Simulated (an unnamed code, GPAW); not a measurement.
**Energy-loss spectra of PbO2 (model structure) at finite momentum**

What would EELS show for PbO2 (model structure) at finite q? The structure is a model built here, which may or may not match a known phase. The cell is first relaxed with the unnamed code.

Calculated with GPAW 26.7.0; DFT, PBE, plane-wave PAW (GPAW data sets), scalar-relativistic, RPA, finite momentum transfer.

Most raw output is cut from this account.

### Step 1. The starting structure

The cell holds 3 atoms: 1 Pb and 2 O. Its edges and angles: a = 3.309 Å, b = 3.309 Å, c = 27.956 Å, α = 90.0°, β = 90.0°, γ = 60.0°. All Sn replaced by Pb in a single layer of SnO2. Vacuum lies along c. The height across the vacuum is the one that the program set for its solve, not the one typed.

### Step 2. Relaxation

Spectra hang on bond lengths, so the cell is first brought to its minimum.

This step: DFT, PBE, plane-wave PAW, default files, scalar-relativistic, relaxation (unnamed code).

The input, input.yaml:

```yaml
crystal:
  lattice:
    - [3.3093720308, -2.9e-09, 0.0]
    - [1.6546860179, 2.8660002478, 0.0]
    - [0.0, 0.0, 18.03074667]
  atoms:
    - { symbol: Pb, position: [0.3333333333, 0.3333333333, 0.5] }
    - { symbol: O, position: [0.0, 0.0, 0.44237743] }
    - { symbol: O, position: [0.6666666667, 0.6666666667, 0.55762257] }
  periodic: [true, true, false]
kpoints:
  mp_grid: { grid: [8, 8, 1] }
scf:
  occupations: { method: fermi_dirac, width: 0.05 }
hamiltonian:
  xc: pbe
output:
  forces: true
  stress: true
relax:
  f_tol: 0.02
  max_steps: 50
  cell: {}
```

Run with:

```console
dft run input.yaml --threads 1 --pin off --max-ram 4096MiB --backend cpu --events-out ev --progress --plain --runs-dir out
```

Run time: 21 s. Hardware: 1 thread of Arm Neoverse V1, shared host; peak memory 0.44 GiB.

With the open boundary the program solves in a cell lengthened to 28.0 Å along the normal; volumes below are of that cell.

The steps of the relaxation:

```tsv
step	energy less that of the first step (eV)	largest force component (eV/Å)	volume (Å³)
1	0.0000	0.8318	265.15
2	-0.1234	0.0346	279.37
3	-0.1233	0.0228	281.21
4	-0.1234	0.0028	281.12
5*	-0.1357	0.0017	281.12
6	-0.1355	0.0004	282.06
7*	-0.1359	0.0004	282.06
```

Relaxation steps marked * repeat the geometry before them on a plane-wave basis chosen anew for their cell, so energy and pressure can jump there.

The run keeps the 12 symmetry operations that it works with, so distortions that break them were not tested.

```tsv
cell as run	before	after	change
a (Å)	3.309	3.413	+3.1 %
b (Å)	3.309	3.413	+3.1 %
```

The atoms that moved most (Å, along periodic axes as changes of fractional coordinates times the final cell, across vacuum about the mean position):

```tsv
atom	dx	dy	dz	length
O3	0.000	0.000	0.023	0.023
O2	0.000	0.000	-0.023	0.023
```

Final coordinates:

```xyz
3
Lattice="3.4133 0.0000 0.0000 1.7066 2.9560 0.0000 0.0000 0.0000 27.9559" Properties=species:S:1:pos:R:3
Pb    1.7066    0.9853    9.0154
O     0.0000    0.0000    7.9534
O     3.4133    1.9707   10.0773
```

The relaxation ends with a largest force component of 4.0e-4 eV/Å.

### Step 3. Ground state

The self-consistent density comes first; it also tells whether there is a gap, which decides the occupations and the need for a Drude term.

This step: DFT, PBE, plane-wave PAW (GPAW data sets), scalar-relativistic, ground state (GPAW 26.7.0).

The cell differs from the one that the last finished run ended in (c 27.956 → 18.031 Å).

The input, gs.py:

```python
from ase import Atoms
from ase.dft.bandgap import bandgap
from gpaw import GPAW, PW, FermiDirac

atoms = Atoms(['Pb', 'O', 'O'],
              cell=[[3.413266840195, -0.000000003001, 0.000000000000],
                    [1.706633422697, 2.955975792004, 0.000000000000],
                    [0.000000000000, 0.000000000000, 18.030746670000]],
              scaled_positions=[[0.333333333333, 0.333333333333, 0.500000000000],
                                [0.000000000000, 1.000000000000, 0.441104703700],
                                [0.666666666667, 0.666666666667, 0.558895296300]],
              pbc=[True, True, False])
atoms.calc = GPAW(mode=PW(450), xc='PBE', kpts={'size': (8, 8, 1), 'gamma': True},
                  occupations=FermiDirac(0.05), maxiter=150, txt='gs.txt')
print('energy (eV)', atoms.get_potential_energy())
print('Fermi level (eV)', atoms.calc.get_fermi_level())
print('valence electrons', atoms.calc.get_number_of_electrons())
print('gap (eV)', bandgap(atoms.calc, output=None)[0])
print('direct gap (eV)', bandgap(atoms.calc, direct=True, output=None)[0])
atoms.calc.write('gs.gpw')
```

Run with:

```console
OMP_NUM_THREADS=1 python gs.py
```

Numbers from this step:

| Item | Value |
| --- | --- |
| energy | -14.62 eV |
| Fermi energy | -4.367 eV |
| gap on the k-mesh | 1.281 eV |
| direct gap on the mesh | 1.617 eV |
| electrons | 26 |

There is a gap, 1.28 eV on this mesh (points off the mesh can give less).

### Step 4. Bands for the response

The response needs many more empty bands than the density does.

This step: DFT, PBE, plane-wave PAW (GPAW data sets), scalar-relativistic, bands at fixed density (GPAW 26.7.0).

The input, nscf.py:

```python
from ase.dft.bandgap import bandgap
from gpaw import GPAW, FermiDirac

calc = GPAW('gs.gpw').fixed_density(kpts={'size': (24, 24, 1), 'gamma': True}, nbands=53, convergence={'bands': 47},
                                    occupations=FermiDirac(0.001), txt='nscf.txt')
print('gap (eV)', bandgap(calc, output=None)[0])
print('direct gap (eV)', bandgap(calc, direct=True, output=None)[0])
print('top band over the Fermi level (eV)', min(calc.get_eigenvalues(kpt=k)[46] for k in range(len(calc.get_ibz_k_points()))) - calc.get_fermi_level())
calc.write('full.gpw', mode='all')
```

Run with:

```console
OMP_NUM_THREADS=1 python nscf.py
```

Read-outs, printed or worked out from the files:

```
gap on the k-mesh : 1.275 eV
```

### Step 5. Loss at finite momentum

The inverse dielectric function at finite momentum is what electrons and inelastic X-rays measure.

This step: DFT, PBE, plane-wave PAW (GPAW data sets), scalar-relativistic, RPA, finite momentum transfer (GPAW 26.7.0).

The input, eels.py:

```python
import numpy as np
from gpaw.response.df import DielectricFunction

df = DielectricFunction('full.gpw', frequencies={'type': 'nonlinear', 'domega0': 0.03, 'omega2': 8},
                        ecut=50,
                        eta=0.2,
                        nbands=47,
                        truncation='2D',
                        txt='df.txt')
for i, q_c in enumerate([[0.0416666667, 0.0000000000, 0.0000000000], [0.0833333333, 0.0000000000, 0.0000000000], [0.2083333333, 0.0000000000, 0.0000000000], [0.3333333333, 0.0000000000, 0.0000000000], [0.5000000000, 0.0000000000, 0.0000000000]]):
    df.get_eels_spectrum(xc='RPA', q_c=np.array(q_c), filename=f'eels_{i}.csv')
```

Run with:

```console
OMP_NUM_THREADS=1 python eels.py
```

This step gave:

```
centre of weight of the strongest loss peak in the window : 7.570 eV
```

The loss function −Im 1/ε(q,E) has structure finer than the step of the table below, so its rows give means over 1 eV, whole bins alone (the curve runs from 0 to 21.8 eV). Peaks (eV: height): q = 0.09 Å⁻¹ 7.5: 1.79, 11.6: 0.749; q = 0.18 Å⁻¹ 7.8: 0.931, 11.9: 0.611; q = 0.44 Å⁻¹ 9.2: 0.346, 15.5: 0.407; q = 0.71 Å⁻¹ 15.8: 0.303; q = 1.06 Å⁻¹ 7.2: 0.0756, 11.3: 0.160, 15.8: 0.222.

The momentum lies along (0.87, -0.50, 0.00); shown as far as the bands summed reach, 22 eV; for a sheet the height is as the program scales it. Loss function −Im 1/ε(q,E) against energy loss; means over each step:

```tsv
energy loss (eV)	q = 0.09 Å⁻¹	q = 0.18 Å⁻¹	q = 0.44 Å⁻¹	q = 0.71 Å⁻¹	q = 1.06 Å⁻¹
1	0.0116	0.00602	0.00225	0.00148	0.00128
2	0.0709	0.0339	0.0147	0.00750	0.00514
3	0.278	0.129	0.0397	0.0242	0.0114
4	0.313	0.164	0.0669	0.0416	0.0194
5	0.285	0.145	0.0578	0.0380	0.0323
6	0.447	0.198	0.0613	0.0380	0.0333
7	0.998	0.365	0.133	0.0987	0.0547
8	1.23	0.849	0.228	0.104	0.0483
9	0.564	0.602	0.328	0.139	0.0546
10	0.427	0.369	0.251	0.162	0.0650
11	0.538	0.392	0.210	0.168	0.132
12	0.656	0.583	0.295	0.190	0.124
13	0.480	0.485	0.334	0.214	0.135
14	0.495	0.491	0.350	0.268	0.185
15	0.443	0.485	0.372	0.281	0.214
16	0.299	0.366	0.365	0.284	0.209
17	0.231	0.257	0.252	0.206	0.150
18	0.264	0.287	0.254	0.192	0.142
19	0.243	0.275	0.258	0.200	0.138
20	0.205	0.230	0.246	0.196	0.143
21	0.214	0.229	0.230	0.198	0.155
```

### Step 6. Summary of results

| Item | Value |
| --- | --- |
| centre of weight of the strongest loss peak in the window (loss at finite momentum, q = 0.09 per Å) | 7.57 eV |

What this shows: At q = 0.09 Å⁻¹ the loss function has distinct maxima near 7.5 eV and 11.6 eV. Heights and fine structure depend on the k-mesh and the broadening typed. Spin-orbit coupling is left out although heavy atoms are present. The window ends at 22 eV, and stronger loss can lie above it. Excitons are missing, and the PBE gap sets the onset of loss too low as a rule.

[Machine, clock and banner lines and Python warnings are left out of the logs.]

[Logs are printed without paths, hosts, clocks, repeated set-up lines and the standing remarks that a program may print on its own settings, such as how far it seeks lower states.]

[Hosts, paths, dates, database ids (printed as entryN), source tags and the programs' standing remarks are cut or masked in the printed files.]
